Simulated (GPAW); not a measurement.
Computed results, one entry a study.

Optical response of MgTe. It takes space group F-43m (No. 216, cubic). The conventional cell has a = 6.464 Å, b = 6.464 Å, c = 6.464 Å, α = 90.00°, β = 90.00°, γ = 90.00°. Te has 4 Mg at 2.80 Å nearest. Nearest to Mg lie 4 Te at 2.80 Å. Farther neighbours and most contacts between anions are not listed. The calculation used DFT, PBE, plane-wave PAW (GPAW data sets), scalar-relativistic, RPA, optical limit (and 1 further level or step) in GPAW 26.7.0, with response mesh 9×9×9, line width 0.15 eV, local field cutoff 50 eV, cutoff 500 eV, RPA kernel in one of its runs. The electronic dielectric constant ε∞, mean over x, y and z (by symmetry where fewer were run) (RPA) is 4.94. The main peak of Im epsilon, first axis is 4.70 eV. It took 2 runs, 93 s in all on 1 thread of Arm Neoverse V2, shared host (the runs of this entry). At this level (PBE, RPA) MgTe has ε∞ = 4.94 and n = 2.25 at 1550 nm, and Im ε peaks at 4.7 eV. On the mesh the gap is 2.43 eV and the least direct gap 2.43 eV. Excitons and phonon-assisted transitions are missing; PBE gaps are as a rule too small, which pulls the onset down and ε∞ up. Distinct maxima of Im ε, read by a parabola through the highest points, lie at 3.67 eV (4.3), 4.70 eV (10.0) and 6.29 eV (5.3). Spin-orbit coupling is left out although heavy atoms are present.

[Hosts, paths, dates, database ids (printed as entryN), source tags and the programs' standing remarks are cut or masked in the printed files.]
